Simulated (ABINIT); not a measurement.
# SnS2 (P-3m1): G0W0 with ABINIT, start to end

How does a plane-wave GW calculation on SnS2 (P-3m1) run from the first input to the gap?

Calculated with ABINIT 10.8.3; PBE and many-body steps on it, plane waves.

## Step 1: The structure

The structure is trigonal, space group P-3m1 (No. 164). The conventional cell has a = 3.646 Å, b = 3.646 Å, c = 5.893 Å, α = 90.00°, β = 90.00°, γ = 120.00°. Sn has 6 S at 2.58 Å nearest. Nearest to S lie 3 Sn at 2.58 Å. Farther neighbours and most contacts between anions are not listed.

 The runs that relaxed it are not among those shown.

## Step 2: Ground state

This step: ABINIT 10.8.3; DFT, PBE, plane waves, norm-conserving pseudopotentials.

The ground-state density comes first.

Contents of run.abi:

```
acell 3*1.0 Angstrom
rprim 
  3.645599877581 0.000000028408 0.000000000000
  -1.822799963392 3.157182091815 0.000000000000
  0.000000000000 0.000000000000 5.893400000000
ntypat 2
znucl 50 16
natom 3
typat 1 2 2
xred 
  -0.000000000000 0.000000000000 0.000000000000
  0.333333333333 0.666666666667 0.252241545298
  0.666666666667 0.333333333333 0.747758454702
pp_dirpath "pseudos"
pseudos "Sn.upf, S.upf"
ecut 38
ngkpt 6 6 4
nshiftk 1
shiftk 0 0 0
kptopt 1
chksymbreak 0
nband 22
occopt 1
tolvrs 1e-10
nstep 60
prtwf 0
optforces 0
optstress 0
indata_prefix "in"
outdata_prefix "out"
tmpdata_prefix "tmp"
```

On the command line:

```console
$ OMP_NUM_THREADS=1 mpirun -n 8 abinit run.abi > log
```

Numbers of over 12 decimals in the logs are rounded to 6 here.

What it wrote:

```text
.Version 10.8.3 of ABINIT. v10.8.2 released Aug 2026.

 Symmetries : space group P-3 m 1 (#164); Bravais hP (primitive hexag.)
================================================================================
 Values of the parameters that define the memory need of the present run
     intxc =       0    ionmov =       0      iscf =       7    lmnmax =       6
     lnmax =       6     mgfft =      64  mpssoang =       3    mqgrid =    3091
     natom =       3  nloc_mem =       1    nspden =       1   nspinor =       1
    nsppol =       1      nsym =      12    n1xccc =    2501    ntypat =       2
    occopt =       1   xclevel =       2
-    mband =          22        mffmem =           1         mkmem =           3
       mpw =        5155          nfft =      102400          nkpt =          24
================================================================================
  Rough estimation (10% accuracy) of disk space for files :
================================================================================

--------------------------------------------------------------------------------
------------- Echo of variables that govern the present computation ------------
--------------------------------------------------------------------------------
 -outvars: echo values of preprocessed input variables --------
            acell      1.8897261259E+00  1.8897261259E+00  1.8897261259E+00 Bohr

      chksymbreak           0
             ecut      3.80000000E+01 Hartree
-          fftalg         312

              ixc     -101130
              kpt      0.00000000E+00  0.00000000E+00  0.00000000E+00
                       1.66666667E-01  0.00000000E+00  0.00000000E+00
                       3.33333333E-01  0.00000000E+00  0.00000000E+00
                       5.00000000E-01  0.00000000E+00  0.00000000E+00
                       1.66666667E-01  1.66666667E-01  0.00000000E+00
                       3.33333333E-01  1.66666667E-01  0.00000000E+00
                       3.33333333E-01  3.33333333E-01  0.00000000E+00
                       0.00000000E+00  0.00000000E+00  2.50000000E-01
                       1.66666667E-01  0.00000000E+00  2.50000000E-01
   [... 13 further rows ...]
                       3.33333333E-01  1.66666667E-01  5.00000000E-01
                       3.33333333E-01  3.33333333E-01  5.00000000E-01
         kptrlatt        6    0    0      0    6    0      0    0    4
          kptrlen      4.13351120E+01
P           mkmem           3
            natom           3
            nband          22
            ngfft          40      40      64
             nkpt          24
            nstep          60
             nsym          12
           ntypat           2
              occ      2.000000  2.000000  2.000000  2.000000  2.000000  2.000000
                       2.000000  2.000000  2.000000  2.000000  2.000000  2.000000
                       2.000000  2.000000  2.000000  2.000000  2.000000  0.000000
                       0.000000  0.000000  0.000000  0.000000
        optforces           0
        optstress           0
            prtwf           0
            rprim      3.6455998776E+00  2.8408000000E-08  0.0000000000E+00
[...]
spgroup         164

           tolvrs      1.00000000E-10

             xred      0.0000000000E+00  0.0000000000E+00  0.0000000000E+00
[...]
znucl       50.00000   16.00000

================================================================================

 chkinp: Checking input parameters for consistency.

================================================================================
== DATASET  1 ==================================================================
-   mpi_nproc: 8, omp_nthreads: 1 (-1 if OMP is not activated)

--- !DatasetInfo
iteration_state: {dtset: 1, }
dimensions: {natom: 3, nkpt: 24, mband: 22, nsppol: 1, nspinor: 1, nspden: 1, mpw: 5155, }
cutoff_energies: {ecut:  38.0, pawecutdg:  -1.0, }
electrons: {nelect:   3.40000000E+01, charge:   0.00000000E+00, occopt:   1.00000000E+00, tsmear:   1.00000000E-02, }

 Real(R)+Recip(G) space primitive vectors, cartesian coordinates (Bohr,Bohr^-1):
 R(1)=  6.8891853  0.0000001  0.0000000  G(1)=  0.1451550  0.0838053  0.0000000
 R(2)= -3.4445927  5.9662095  0.0000000  G(2)= -0.0000000  0.1676106  0.0000000
 R(3)=  0.0000000  0.0000000 11.1369120  G(3)=  0.0000000  0.0000000  0.0897915
 Unit cell volume ucvol=  4.5775295E+02 bohr^3
 Angles (23,13,12)=  9.00000000E+01  9.00000000E+01  1.20000000E+02 degrees

 getcut: wavevector=  0.0000  0.0000  0.0000  ngfft=  40  40  64
         ecut(hartree)=     38.000   => boxcut(ratio)=   2.07090

--- Pseudopotential description ------------------------------------------------
- Sn Generated using ONCVPSP code by D. R. Hamann
- 50.00000  22.00000  171031                  znucl, zion, pspdat
12 -101130 2 -1 1628                          pspcod,pspxc,lmax,lloc,mmax
     nproj     2     2     2
  pspatm : epsatm=   27.31087254
         --- l  ekb(1:nproj) -->
[...]
pspatm: atomic psp has been read  and splines computed

- S Generated using ONCVPSP code by D. R. Hamann
- 16.00000   6.00000  220131                  znucl, zion, pspdat
12 -101130 2 -1 1148                          pspcod,pspxc,lmax,lloc,mmax
     nproj     2     2     2
  pspatm : epsatm=    9.04179067
         --- l  ekb(1:nproj) -->
[...]
pspatm: atomic psp has been read  and splines computed

   1.54341143E+03                                ecore*ucvol(ha*bohr**3)
--------------------------------------------------------------------------------

_setup2: Arith. and geom. avg. npw (full set) are    5122.229    5122.215

================================================================================

--- !BeginCycle
iteration_state: {dtset: 1, }
solver: {iscf: 7, nstep: 60, nline: 4, wfoptalg: 0, }
tolerances: {tolvrs: 1.00E-10, }

     iter   Etot(hartree)      deltaE(h)  residm     vres2
 ETOT  1  -243.03367148887    -2.430E+02 4.553E-01 2.720E+02
 ETOT  2  -243.60349587741    -5.698E-01 3.481E-02 4.201E+01
 ETOT  3  -243.60903402199    -5.538E-03 3.492E-03 1.025E+00
 ETOT  4  -243.60908801320    -5.399E-05 1.258E-03 1.699E-01
 ETOT  5  -243.60910493004    -1.692E-05 3.111E-03 3.106E-02
 ETOT  6  -243.60911381988    -8.890E-06 2.675E-04 4.745E-03
 ETOT  7  -243.60911404376    -2.239E-07 4.556E-04 1.065E-04
 ETOT  8  -243.60911404805    -4.284E-09 7.664E-05 2.414E-05
 ETOT  9  -243.60911404961    -1.561E-09 5.246E-05 1.370E-07
 ETOT 10  -243.60911404961    -7.475E-12 2.430E-05 3.034E-09
 ETOT 11  -243.60911404963    -1.475E-11 1.167E-05 8.083E-11

 At SCF step   11       vres2   =  8.08E-11 < tolvrs=  1.00E-10 =>converged.

--- !ResultsGS
iteration_state: {dtset: 1, }
comment   : Summary of ground state results
lattice_vectors:
- [  6.8891853,   0.0000001,   0.0000000, ]
- [ -3.4445927,   5.9662095,   0.0000000, ]
- [  0.0000000,   0.0000000,  11.1369120, ]
lattice_lengths: [   6.88919,    6.88919,   11.13691, ]
lattice_angles: [ 90.000,  90.000, 120.000, ] # degrees, (23, 13, 12)
lattice_volume:   4.5775295E+02
convergence: {deltae: -1.475E-11, res2:  8.083E-11, residm:  1.167E-05, diffor:  0.000E+00, }
etotal    :  -2.43609114E+02
entropy   :   0.00000000E+00
fermie    :   1.74424017E-01
cartesian_stress_tensor: null
pressure_GPa: null
xred      :
- [  0.0000E+00,   0.0000E+00,   0.0000E+00, Sn]
- [  3.3333E-01,   6.6667E-01,   2.5224E-01,  S]
- [  6.6667E-01,   3.3333E-01,   7.4776E-01,  S]
cartesian_forces: null
force_length_stats: {min: null, max: null, mean: null, }

 Integrated electronic density in atomic spheres:
 ------------------------------------------------
 Atom  Sphere_radius  Integrated_density
[...]
2        2.00000          3.87993762
    3        2.00000          3.87993762
================================================================================

 ----iterations are completed or convergence reached----

 Mean square residual over all n,k,spin=   69.469E-09; max=  11.668E-06
 reduced coordinates (array xred) for    3 atoms
       0.000000000000      0.000000000000      0.000000000000
       0.333333333333      0.666666666667      0.252241545298
       0.666666666667      0.333333333333      0.747758454702
 rms dE/dt=  0.0000E+00; max dE/dt=  0.0000E+00; dE/dt below (all hartree)
    1       0.000000000000      0.000000000000      0.000000000000
    2       0.000000000000      0.000000000000      0.000000000000
    3       0.000000000000      0.000000000000      0.000000000000

 cartesian coordinates (angstrom) at end:
    1      0.000000     0.000000     0.000000
    2     -1.6401e-08     2.104788     1.486560
    3      1.822800     1.052394     4.406840
 length scales=  1.889726125908  1.889726125908  1.889726125908 bohr
              =  1.000000000000  1.000000000000  1.000000000000 angstroms
 prteigrs : about to open file out_EIG
 Fermi (or HOMO) energy (hartree) =   0.17442   Average Vxc (hartree)=  -0.36157
 Eigenvalues (hartree) for nkpt=  24  k points:
 kpt#   1, nband= 22, wtk=  0.00694, kpt=  0.0000  0.0000  0.0000 (reduced coord)
  -4.56547   -2.94014   -2.94014   -2.93984   -0.59583   -0.59583   -0.59423   -0.59325
  -0.59325   -0.33108   -0.25664   -0.03453    0.15320    0.15320    0.16252    0.16252
   0.17442    0.24517    0.31108    0.37548    0.37548    0.50057
 prteigrs : prtvol=0 or 1, do not print more k-points.

--- !EnergyTerms
iteration_state     : {dtset: 1, }
comment             : Components of total free energy in Hartree
kinetic             :  8.49253377837942E+01
hartree             :  1.00301150375004E+02
xc                  : -3.33328615258505E+01
Ewald energy        : -1.11571466019950E+02
psp_core            :  3.37171267250915E+00
local_psp           : -2.84224220914264E+02
non_local_psp       : -3.07876642087242E+00
total_energy        : -2.43609114049629E+02
total_energy_eV     : -6.62894169544569E+03
band_energy         : -3.28252813623639E+01

== END DATASET(S) ==============================================================
================================================================================

 -outvars: echo values of variables after computation  --------
           etotal     -2.4360911405E+02
            nband          22
             nkpt          24
          spgroup         164
 [... the other variables as echoed above ...]

 Calculation completed.
```

Wall time 24 s (8 MPI ranks of Intel Xeon Platinum 8259CL at 2.50GHz (Skylake/Cascade Lake), shared host); peak memory 0.72 GiB; 3.1 min of CPU time.

This step gave:

| Quantity | Value |
| --- | --- |
| total energy | -6628.9417 eV |
| gap | 1.448 eV |
| k of the valence top | 0, 0, 0 |
| k of the conduction bottom | 0.5, 0, 0.25 |
| least direct gap | 1.892 eV |

The gap is indirect, with the least direct gap 0.44 eV higher.

(Continued in part 2 of 3.)

[Paths, hosts, dates, memory and timing lines, banners, echoed tables and standing remarks are left out of the program output.]

[Logs are printed without paths, hosts, clocks, repeated set-up lines and the standing remarks that a program may print on its own settings, such as how far it seeks lower states.]

[Runs of the session that timed out or met a known fault of the program may be left out.]

[Hosts, paths, dates, database ids (printed as entryN), source tags and the programs' standing remarks are cut or masked in the printed files.]

[G0W0 gaps are taken among the corrected bands and points alone; a level outside them can change the order at an edge.]

[Where the unnamed code stands beside ABINIT at settings called matched, ABINIT's density can come from a denser mesh and the files from another edition; pairs whose starting gaps differed by over 0.03 eV were left out, so agreement reads better than it is.]
